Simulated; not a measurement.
## SnO2: band edges, effective masses and transport

Aim: where do the bands of SnO2 have their extrema, how heavy are electrons and holes, and what Seebeck coefficient follows?

Program: an electronic-structure code. Level of theory: DFT PBEsol, scalar-relativistic, plane waves, PAW; PAW set soft_1. Results are calculated unless marked as measured.

## (1) The starting structure

It takes space group Pbcn (No. 60, orthorhombic). Conventional cell: a = 4.735 Å, b = 5.751 Å, c = 5.247 Å, α = 90.00°, β = 90.00°, γ = 90.00°. Nearest to Sn lie 6 O at 2.04 to 2.11 Å. Nearest to O lie 3 Sn at 2.04 to 2.11 Å. Farther neighbours and most contacts between anions are not listed.

## (2) A first look on a coarse mesh

A cheap first run: it tells metal from semiconductor and sets the mesh and the occupations of what follows.

input.yaml reads:

```yaml
crystal:
  lattice:
    - [4.73514617, 0.0, 0.0]
    - [0.0, 5.75091223, 0.0]
    - [0.0, 0.0, 5.24711425]
  atoms:
    - { symbol: Sn, position: [0.5, 0.66544775, 0.75] }
    - { symbol: Sn, position: [0.0, 0.83455225, 0.25] }
    - { symbol: Sn, position: [0.5, 0.33455225, 0.25] }
    - { symbol: Sn, position: [0.0, 0.16544775, 0.75] }
    - { symbol: O, position: [0.73030504, 0.60712347, 0.07860358] }
    - { symbol: O, position: [0.23030504, 0.89287653, 0.92139642] }
    - { symbol: O, position: [0.76969496, 0.89287653, 0.57860358] }
    - { symbol: O, position: [0.26969496, 0.60712347, 0.42139642] }
    - { symbol: O, position: [0.73030504, 0.39287653, 0.57860358] }
    - { symbol: O, position: [0.23030504, 0.10712347, 0.42139642] }
    - { symbol: O, position: [0.76969496, 0.10712347, 0.07860358] }
    - { symbol: O, position: [0.26969496, 0.39287653, 0.92139642] }
kpoints:
  mp_grid: { grid: [4, 4, 4] }
hamiltonian:
  xc: pbesol
  pseudopotentials: { kind: paw, paw: { folder: soft_1 }, xc_functional: pbe }
scf:
  occupations: { method: gaussian, width: 0.1 }
output:
  forces: true
  stress: true
  eigenvalues: true
basis:
  ecutwfc: 600.0
```

Launch:

```
$ dft run input.yaml --threads 4 --pin off --max-ram 16384MiB --backend cpu --events-out ev --progress --plain --runs-dir out
```

Numbers of over 12 decimals in the logs are rounded to 6 here.

The program printed:

```text
Engine: dft, aarch64-unknown-linux-gnu
Pseudopotentials: kind: paw
Pseudopotential: Sn, paw, valence charge 14, recommended cutoff 420 eV (normal), soft_1/Sn.paw
Pseudopotential: O, paw, valence charge 6, recommended cutoff 420 eV (normal), soft_1/O.paw
Functional definition: PBEsol
  exchange = pbesol_x
  correlation = pbesol_c
Crystal: 12 atoms, lattice volume = 142.886 Å³
Basis set: ecut = 600 eV, 4801 PW (Γ), exchange–correlation on 80×96×90 points (8 copies of the dense FFT grid, shifted against one another)
Bands: 64, of which v1, the nominal top of the filled ones, is band 52 counted from 1 (51 counted from 0)
Symmetry: 8 space group operations
Space group: Pbcn (ITA 60), of the structure as read, at distance tolerance 5.2e-5 Å
k-points: 27 of 64
Non-local potential: Sn, projectors of the file, l = 0: 2, l = 1: 2, l = 2: 2, l = 3: 1
Non-local potential: O, projectors of the file, l = 0: 2, l = 1: 2, l = 2: 1
PAW form: soft (Blöchl's): semilocal exchange-correlation on the pseudo side does not see the compensation charge
PAW frozen core: Sn, regenerated for the run's functional, and the local potential with it (the file was generated under x = pbe(κ = 0.804, μ = 0.219515), c = pbe(β = 0.066725))
PAW frozen core: O, regenerated for the run's functional, and the local potential with it (the file was generated under x = pbe(κ = 0.804, μ = 0.219515), c = pbe(β = 0.066725))
PAW one-centre angular grid: Sn, 590 points (default); XC on 64 Gauss nodes
PAW one-centre angular grid: O, 110 points (default); XC on 64 Gauss nodes
Initial density: superposition of atomic densities (chi_scale 0.1, normalization cell, long waves kept (reshape's long-wave potential 0.00 eV rms))
Initial wavefunctions: pseudopotential atomic-orbital guess
Functional: x = pbesol(κ = 0.804, μ = 0.123457), c = pbesol(β = 0.046)
SCF iter   1: F=—  HF=-28287.440134 eV  |F-HF|=—  |Δ(HF+E_count)|=         —  Δρ=6.97e-2  dr2=5.06e0  ethr=3.10e-3  ⟨swp⟩=5.9  Hψ=7425  notcnv=0  defer=36
preconditioner: auto → Resta (q_TF=auto, 2.588 Å⁻¹)  ε∞=3.5  [insulator: Δε(μ)=1.644 eV  Ē_g=19.860 eV  σ=0.100 eV  W_gap=1.00  n_scr=38 (ndim 8)  ℏωp=31.7 eV  f_vac=0.000  D(μ)=0.00/eV (n_scr^D=0)  ε∞_Penn≈3.5]
SCF iter   2: F=—  HF=-28286.560935 eV  |F-HF|=—  |Δ(HF+E_count)|=   8.79e-1  Δρ=3.59e-2  dr2=1.33e0  ethr=3.10e-3  ⟨swp⟩=3.0  Hψ=3516  notcnv=0  defer=210
SCF iter   3: F=—  HF=-28286.322111 eV  |F-HF|=—  |Δ(HF+E_count)|=   2.39e-1  Δρ=5.07e-3  dr2=3.02e-2  ethr=1.28e-3  ⟨swp⟩=3.0  Hψ=3006  notcnv=0  defer=210
SCF iter   4: F=—  HF=-28286.328061 eV  |F-HF|=—  |Δ(HF+E_count)|=   5.95e-3  Δρ=9.53e-4  dr2=9.15e-4  ethr=2.91e-5  ⟨swp⟩=2.4  Hψ=2955  notcnv=0  defer=102
automatic band count: iteration 4 solves 60 bands in place of 64: the levels show a gap, and the empty bands left out lie too high to hold charge; the band table lists the bands solved (type scf.n_extra_bands for more)
SCF iter   5: F=—  HF=-28286.329294 eV  |F-HF|=—  |Δ(HF+E_count)|=   1.23e-3  Δρ=1.65e-4  dr2=5.64e-5  ethr=8.80e-7  ⟨swp⟩=2.1  Hψ=2314  notcnv=0  defer=102
SCF iter   6: F=—  HF=-28286.329323 eV  |F-HF|=—  |Δ(HF+E_count)|=   2.90e-5  Δρ=5.32e-5  dr2=3.83e-6  ethr=5.42e-8  ⟨swp⟩=2.1  Hψ=2758  notcnv=0  defer=102
SCF iter   7: F=—  HF=-28286.329325 eV  |F-HF|=—  |Δ(HF+E_count)|=   2.15e-6  Δρ=1.22e-5  dr2=2.15e-7  ethr=3.68e-9  ⟨swp⟩=2.0  Hψ=2380  notcnv=0  defer=102
SCF iter   8: F=-28286.329325 eV  HF=-28286.329325 eV  |F-HF|=2.59e-9  |Δ(HF+E_count)|=   1.28e-7  Δρ=2.38e-6  dr2=6.34e-9  ethr=9.62e-11  ⟨swp⟩=12.7  Hψ=7738  notcnv=0
SCF 1 converged in 8 iterations: F = -28286.329325 eV  dr2 = 6.34e-9
  greatest PAW one-centre occupation: 0.996 electrons in one spin orbital (limit 2), on the Sn atom at site 2 (counted from 0), in its partial waves of l = 2
SCF converged after 8 iterations
Free energy (F): -28286.329325 eV
Harris-Foulkes:  -28286.329325 eV  (|F-HF|=2.59e-9)
Internal energy: -28286.329325 eV  (E = F + TS)
E sigma→0 (E₀):  -28286.329325 eV
Fermi energy:    9.776752 eV
--- Per-component energies (eV) ---
  E_band       = -229.958454
  E_kinetic    = 2030.342796
  E_local      = -6194.570177  (includes V_loc(G=0)·N_el)
  E_nonlocal   = 1012.594922
  E_hartree    = 2815.967598
  E_xc         = -1060.503556
  E_vxc        = -1044.095526  (∫ρ·V_xc dr)
  E_paw        = -18458.744437  (= ΣΔE_a)
  E_vpaw       = -1666.166357  (= ΣTr[D̂ρ^β])
  E_aug_tail   = 0.001711  (compensation charges beyond the density's cutoff)
  E_ewald      = -8432.839844
  E_core_change = 1.421661  (= ΣΔE_core)
  E_smearing   = -0.000000  (= −TS)
  E_closure    = -0.000000  (closes the sum)
  Σ components = -28286.329325   (vs F -28286.329325, Δ=0.00e0)
--- Forces (eV/Å), atoms counted from 1 ---
  atom   1  Sn     0.00000000    -0.01539726     0.00000000
  atom   2  Sn     0.00000000     0.01539726     0.00000000
  atom   3  Sn    -0.00000000     0.01539726     0.00000000
  atom   4  Sn     0.00000000    -0.01539726    -0.00000000
  atom   5  O     -0.01061822    -0.05321599    -0.02608620
  atom   6  O     -0.01061822     0.05321599     0.02608620
  atom   7  O      0.01061822     0.05321599    -0.02608620
  atom   8  O      0.01061822    -0.05321599     0.02608620
  atom   9  O     -0.01061822     0.05321599    -0.02608620
  atom  10  O     -0.01061822    -0.05321599     0.02608620
  atom  11  O      0.01061822    -0.05321599    -0.02608620
  atom  12  O      0.01061822     0.05321599     0.02608620
  max |Σ_I F_I| component: 2.08e-17 eV/Å
--- Stress (GPa, compression-positive) ---
        0.445212       0.000000       0.000000
        0.000000       0.530941       0.000000
        0.000000       0.000000       0.503463
  P = ⅓ Tr σ = 0.4932 GPa (4.932 kbar)
--- Band table (eV; the first three rows and the last of 27) ---
  k-point 0: bands = [... 48 lower, 8.5564, 8.9914, 9.0252, 9.1321, 10.4204, 15.2448, 15.3044, 15.8163, ... 4 higher]
  k-point 1: bands = [... 48 lower, 8.5660, 8.9835, 9.0052, 9.0282, 11.6882, 14.8698, 15.2223, 15.7320, ... 4 higher]
  k-point 2: bands = [... 48 lower, 8.9100, 8.9100, 8.9745, 8.9745, 13.5169, 13.5169, 15.2623, 15.2623, ... 4 higher]
  k-point 26: bands = [... 48 lower, 8.7851, 8.7851, 8.7851, 8.7851, 14.5000, 14.5000, 14.5000, 14.5000, ... 4 higher]
```

The job ended after 6.5 s (4 threads of Arm Neoverse V1, shared host; peak memory 0.93 GiB).

A gap read on the k-mesh alone can miss the band edges.

This step gave:

```yaml
free_energy: -28286.3293 eV
pressure: 0.4932 GPa
energy_per_atom: -2357.1941 eV
volume_per_atom: 11.91 Å³/atom
vbm_k: 0, 0, 0
cbm_k: 0, 0, 0
gap_on_the_ground_state_mesh: 1.288 eV
direct_gap_on_the_ground_state_mesh: 1.288 eV
```

Force by atom:

```
atom  x (eV/Å)  y (eV/Å)  z (eV/Å)    size
 Sn1    0.0000   -0.0154    0.0000  0.0154
 Sn2    0.0000    0.0154    0.0000  0.0154
 Sn3    0.0000    0.0154    0.0000  0.0154
 Sn4    0.0000   -0.0154    0.0000  0.0154
  O5   -0.0106   -0.0532   -0.0261  0.0602
  O6   -0.0106    0.0532    0.0261  0.0602
  O7    0.0106    0.0532   -0.0261  0.0602
  O8    0.0106   -0.0532    0.0261  0.0602
  O9   -0.0106    0.0532   -0.0261  0.0602
 O10   -0.0106   -0.0532    0.0261  0.0602
 O11    0.0106   -0.0532   -0.0261  0.0602
 O12    0.0106    0.0532    0.0261  0.0602
```

The cell starts near rest (0.5 GPa), and the mesh shows a gap of 1.29 eV.

(Continued in part 2 of 5.)

[Launcher and loader lines and one remark on files are left out of these logs.]

[Logs are printed without paths, hosts, clocks, repeated set-up lines and the standing remarks that a program may print on its own settings, such as how far it seeks lower states.]

[Hosts, paths, dates, database ids (printed as entryN), source tags and the programs' standing remarks are cut or masked in the printed files.]
